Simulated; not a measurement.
# BP (F-43m): V_B, q = 0, part 2 of 2

Aim: the structure, spin and electronic states of V_B in BP (F-43m) with charge 0. The model is a cell of 54 host atoms with 1 B taken out.

Plane-wave PAW DFT, r2SCAN; relaxation and single points of a defect supercell.

So far: Starting point; Relaxing the atoms, r2SCAN.

**3. Levels and charges at this geometry**

Level of this step: plane-wave PAW DFT, r2SCAN; single point of a neutral defect supercell on the structure relaxed with r2SCAN; PAW set soft_1.

This run also reports how far each state near the gap is spread, and the spin density at the nuclei.

File q0_M1.point/input.yaml:

```yaml
crystal:
  checkpoint: "../q0_M1.relax.run"
  host: checkpoint
basis:
  ecutwfc: 500
  xc_grid: 2
hamiltonian:
  xc: r2scan
  pseudopotentials: { kind: paw, paw: { folder: soft_1 } }
kpoints:
  mp_grid: { grid: [2, 2, 2], shift: [0.5, 0.5, 0.5] }
magnetization:
  spin_polarized: true
  initial_magnetization: 1
  spin_locking: { lock_magnetization: hard }
scf:
  occupations: { method: fixed }
  max_iter: 80
output:
  forces: true
  eigenvalues: true
  charged_corrections:
    epsilon: 9.31
    static_epsilon: 9.42
    defect_position: [0.666667, 0.333333, 0.666667]
  eigenstates: { localisation: true }
  populations: true
  efg: {}
checkpoint:
  read: "../q0_M1.relax.run"
  write: "../q0_M1.point.run"
  compress: false
  write_wavefunctions: false
  write_every: 100000
```

Launch:

```sh
dft run input.yaml --threads 8 --pin off --max-ram 15073MiB --backend cpu --events-out ev --progress --plain --runs-dir out
```

Numbers of over 12 decimals in the logs are rounded to 6 here.

Output:

```text
[...]
crystal.checkpoint: the structure is that of <dir>, a `relax` run, at its step 10: its result, under r2scan at a charge of 0 e; 53 atoms read, 0 with a starting moment; crystal.structure_sha256 for this input is
[...]
Crystal: 53 atoms, lattice volume = 602.196 Å³
Basis set: ecut = 500 eV, 15353 PW (Γ), exchange–correlation on 144×144×144 points (8 copies of the dense FFT grid, shifted against one another)
Bands: 160, of which v1, the nominal top of the filled ones, is band 107 counted from 1 (106 counted from 0)
Symmetry: 1 space group operations
[...]
k-points: 4 of 8 (time reversal used)
[...]
Stability of the state it starts from, as read at its close in the collinear treatment: not read, because the mixer in use, unlike msr1, does not test its closes by its own steps (another_mixer); its run was given moments
Starting moments: Σ|m| = 1 μB on 53 of 53 sites; this step starts from the density that it was given
[...]
SCF iter   1: F=—  HF=-24589.240922 eV  |F-HF|=—  |Δ(HF+E_count)|=         —  Δρ=3.94e-7 (↑3.94e-7 ↓3.46e-7)  dr2=2.66e-9  dr2_τ=1.04e-11  dr2_m=6.09e-11  M=1.000 μB ∫|m|=1.094 μB  β_m=1.20  ethr=3.95e-12  ⟨swp⟩=3.5  Hψ=3002  notcnv=0
[...]
SCF iter   2: F=-24589.240922 eV  HF=-24589.240922 eV  |F-HF|=1.11e-9  |Δ(HF+E_count)|=   1.10e-9  Δρ=3.17e-7 (↑3.17e-7 ↓2.79e-7)  dr2=1.84e-9  dr2_τ=5.86e-12  dr2_m=3.64e-11  M=1.000 μB ∫|m|=1.094 μB  ethr=1.25e-12  ⟨swp⟩=2.1  Hψ=2036  notcnv=0
SCF 1 converged in 2 iterations: F = -24589.240922 eV  dr2 = 1.84e-9
[...]
this state was not tested for a lower state beside it, because the mixer in use, unlike msr1, does not test its closes by its own steps (another_mixer; see scf.mixing.algorithm and scf.lower_state_search)
SCF converged after 2 iterations
Magnetization: 1.0000 μB (107.0000 up, 106.0000 down)
Absolute magnetization: 1.0966 μB (∫|ρ↑−ρ↓|, with the PAW one-centre terms)
[...]
Per-site moments (μB) at R_I (Å): [(-6.186148756272089e-5, 0.797510), (0.00776862, 0.796007), (-0.000401467, 0.797785), [... 50 left out ...]
Free energy (F): -24589.240922 eV
[...]
Internal energy: -24589.240922 eV  (E = F + TS)
E sigma→0 (E₀):  -24589.240922 eV
Fermi energy:    10.264939 (↑ 10.271641, ↓ 10.102635) eV
[...]
--- Forces (eV/Å), atoms counted from 1 ---
  atom   1  B     -0.00014622     0.00030097    -0.00091193
  atom   2  P      0.00158532     0.00115926     0.00074810
  [... 2 atoms left out ...]
  atom   5  B     -0.00046835    -0.00111521     0.00691898
  [... 3 atoms left out ...]
  atom   9  B     -0.00007012    -0.00033582    -0.00131320
  [... 1 atom left out ...]
  atom  11  B      0.00051910    -0.00121013    -0.00153356
  [... 10 atoms left out ...]
  atom  22  P      0.00219442     0.00633780     0.00470142
  [... 1 atom left out ...]
  atom  24  P     -0.00099308    -0.00737889     0.00475256
  [... 3 atoms left out ...]
  atom  28  P      0.01969945    -0.00565142    -0.00491289
  [... 6 atoms left out ...]
  atom  35  B     -0.00493158     0.00244098     0.00716130
  [... 4 atoms left out ...]
  atom  40  P     -0.00836854     0.00839836    -0.00476866
  [... 2 atoms left out ...]
  atom  43  B     -0.00032912     0.00235451     0.00085055
  [... 6 atoms left out ...]
  atom  50  B     -0.00702085     0.00367979    -0.00313501
  [... 3 atoms left out ...]
  max |Σ_I F_I| component: 3.18e-3 eV/Å
--- PAW observables at the nuclei: V_zz in 10²¹ V/m², potentials from the cell's mean, atoms counted from 1 ---
  [... 8 lines on atoms farther from the defect left out ...]
  atom   5  B  V_zz =    +0.469371   η = 0.0461   by run symmetry: allowed
            electrostatic potential = -326.368687 V   contact ρ = 485.219152 e/Å³   contact ρ_s (e/Å³): all electrons -0.001987, valence -0.001666
  [... 6 lines on atoms farther from the defect left out ...]
  atom   9  B  V_zz =    +0.363823   η = 0.1076   by run symmetry: allowed
[...]
atom  11  B  V_zz =    +0.192208   η = 0.5098   by run symmetry: allowed
[...]
atom  22  P  V_zz =    -0.902542   η = 0.0152   by run symmetry: allowed
[...]
atom  24  P  V_zz =    +1.950520   η = 0.3845   by run symmetry: allowed
[...]
atom  28  P  V_zz =    +3.450610   η = 0.2322   by run symmetry: allowed
[...]
atom  35  B  V_zz =    +0.464021   η = 0.0434   by run symmetry: allowed
[...]
atom  40  P  V_zz =    +3.771543   η = 0.2297   by run symmetry: allowed
[...]
atom  43  B  V_zz =    +0.168522   η = 0.6928   by run symmetry: allowed
[...]
atom  50  B  V_zz =    +0.331639   η = 0.1468   by run symmetry: allowed
[...]
--- Band table (eV; the first three rows and the last of 8) ---
[...]
[... further k-points left out ...]
--- Löwdin populations: 53 sites ---
  site symbol       q [e]    m [muB]
     0      B      3.6712    -0.0001
     1      P      4.2500     0.0146
  [... 2 atoms left out ...]
     4      B      3.6478    -0.0002
  [... 3 atoms left out ...]
     8      B      3.6555     0.0109
  [... 1 atom left out ...]
    10      B      3.6675     0.0214
  [... 10 atoms left out ...]
    21      P      4.5518     0.3897
  [... 1 atom left out ...]
    23      P      4.5075     0.2056
  [... 3 atoms left out ...]
    27      P      4.4853     0.0781
  [... 6 atoms left out ...]
    34      B      3.6474    -0.0025
  [... 4 atoms left out ...]
    39      P      4.4786     0.0409
  [... 2 atoms left out ...]
    42      B      3.6652     0.0206
  [... 6 atoms left out ...]
    49      B      3.6569     0.0116
  [... 3 atoms left out ...]
  spilling = 0.008646 (of n_electrons = 213.000000)
```

Run time: 24 s. Hardware: 8 threads of Intel Xeon Platinum 8375C at 2.90GHz (Ice Lake), shared host; peak memory 4.4 GiB.

From eigenstates.tsv, first k-point; energies on the run's zero. The participation number counts the atoms that a state is spread over, of 53; bands count from 0.

| spin | band | energy (eV) | occupation | participation | largest share on | share |
| --- | --- | --- | --- | --- | --- | --- |
| down | 100 | 8.344 | 1.00 | 44.0 | P22 | 0.03 |
| down | 101 | 8.346 | 1.00 | 44.2 | P22 | 0.04 |
| down | 102 | 8.425 | 1.00 | 44.7 | P47 | 0.03 |
| down | 103 | 9.081 | 1.00 | 41.7 | P40 | 0.05 |
| down | 104 | 9.093 | 1.00 | 42.4 | P24 | 0.05 |
| down | 105 | 10.103 | 1.00 | 6.4 | P22 | 0.37 |
| down | 106 | 10.480 | 0.00 | 9.6 | P40 | 0.22 |
| down | 107 | 10.556 | 0.00 | 8.4 | P24 | 0.31 |
| down | 108 | 11.564 | 0.00 | 51.6 | P24 | 0.03 |
| down | 109 | 11.566 | 0.00 | 51.4 | P44 | 0.03 |
| down | 110 | 11.599 | 0.00 | 50.8 | P14 | 0.03 |
| up | 101 | 8.325 | 1.00 | 44.1 | P30 | 0.03 |
| up | 102 | 8.372 | 1.00 | 42.1 | P22 | 0.04 |
| up | 103 | 9.035 | 1.00 | 40.0 | P24 | 0.06 |
| up | 104 | 9.056 | 1.00 | 40.9 | P40 | 0.05 |
| up | 105 | 9.547 | 1.00 | 7.7 | P22 | 0.33 |
| up | 106 | 10.272 | 1.00 | 10.4 | P24 | 0.26 |
| up | 107 | 10.391 | 0.00 | 9.9 | P40 | 0.23 |
| up | 108 | 11.539 | 0.00 | 51.8 | P12 | 0.02 |
| up | 109 | 11.550 | 0.00 | 51.7 | P44 | 0.03 |
| up | 110 | 11.572 | 0.00 | 51.2 | P14 | 0.03 |
| up | 111 | 11.869 | 0.00 | 48.6 | P46 | 0.03 |

Löwdin populations of the atoms near the centre, and their excess over far atoms of the same element, which can also hold differences between inequivalent host sites (the log counts sites from 0):

| atom | distance from the centre (Å) | electrons | excess |
| --- | --- | --- | --- |
| P40 | 1.92 | 4.479 | 0.226 |
| P28 | 1.92 | 4.485 | 0.233 |
| P24 | 1.93 | 4.507 | 0.255 |
| P22 | 1.94 | 4.552 | 0.299 |
| B5 | 3.13 | 3.648 | -0.024 |
| B35 | 3.13 | 3.647 | -0.024 |
| B9 | 3.13 | 3.656 | -0.016 |
| B50 | 3.14 | 3.657 | -0.015 |

The largest moments in the atoms' spheres: P22 0.13, P24 0.07, P28 0.03, P20 0.02, P40 0.02, B43 0.02 μB.

Isotropic hyperfine couplings from the contact spin densities (Fermi contact term with core polarisation, no dipolar part), the largest:

| atom | isotope | distance from the centre (Å) | contact spin density (e/Å³) | A (MHz) |
| --- | --- | --- | --- | --- |
| P22 | 31P | 1.94 | 2.04 | 546.1 |
| P24 | 31P | 1.93 | 1.17 | 315.3 |
| P28 | 31P | 1.92 | 0.443 | 119.0 |
| P40 | 31P | 1.92 | 0.229 | 61.6 |
| P20 | 31P | 4.87 | 0.190 | 50.9 |
| P34 | 31P | 4.87 | 0.147 | 39.5 |
| P4 | 31P | 4.87 | 0.134 | 35.8 |
| P32 | 31P | 4.87 | 0.0555 | 14.9 |
| P2 | 31P | 4.87 | 0.0498 | 13.4 |
| P10 | 31P | 3.70 | 0.0406 | 10.9 |

From the caveats of place-levels on the r2SCAN run of this state at a 2×2×2 shifted mesh, each cut to its opening words:

- charge 0 (1 μB): its alignment with the host at atomic sites is doubtful: the mean over the far sites moves by -0.0592 eV from their farther parts to their nearer, more than [...]
- charge 0 (1 μB): filled levels lie above empty ones at the fixed electron count
- charge 0 (1 μB): flagged: stability check not made

**4. What came out**

| Item | Value |
| --- | --- |
| charge | 0 |
| total moment | 1.00 μB, locked in the input |
| energy gained in the first finished relaxation of this state as set up | 1.46 eV, from the randomly displaced start |
| largest displacement from the ideal sites | 0.03 Å |
| atoms nearest to the centre | P 1.92, P 1.92, P 1.93, P 1.94, B 3.13, B 3.13, B 3.13, B 3.14, B 3.15, B 3.15, B 3.15, B 3.15, B 3.15, B 3.15 Å |
| states at the filling edge | highest filled above lowest empty |

What this shows: At charge 0 the cell relaxes by 1.46 eV from its start (a figure that depends in part on that start) in its first finished relaxation; after the last one (r2SCAN) atoms stand up to 0.03 Å from the ideal sites. place-levels (r2SCAN) holds charge 0 at 1 μB (lowest) and 3 μB (0.37 eV over the lowest), and puts (+1/0) at 0.21 eV and (0/−1) at 0.69 eV above the valence top, with a gap of 1.34 eV. The energy fell by 1.456 eV from the randomly displaced start; against the sites as typed, B5 ends farthest off, by 0.03 Å, once the mean shift is taken out. Under r2SCAN at a 2×2×2 shifted mesh, the highest filled level lies above the lowest empty one, over k-points or spin channels, which fixed occupations don't describe. Keep in mind: r2SCAN makes the gap too small and tends to spread out bound carriers.

[Logs are printed without paths, hosts, clocks, repeated set-up lines and the standing remarks that a program may print on its own settings, such as how far it seeks lower states.]

[Hosts, paths, dates, database ids (printed as entryN), source tags and the programs' standing remarks are cut or masked in the printed files.]

[A defect's name tells the site on which it was built; relaxed atoms can leave that site.]

[For some hosts the program warned that the k-mesh of the response run may be too coarse for force constants and the static dielectric constant; such warnings are not shown here.]
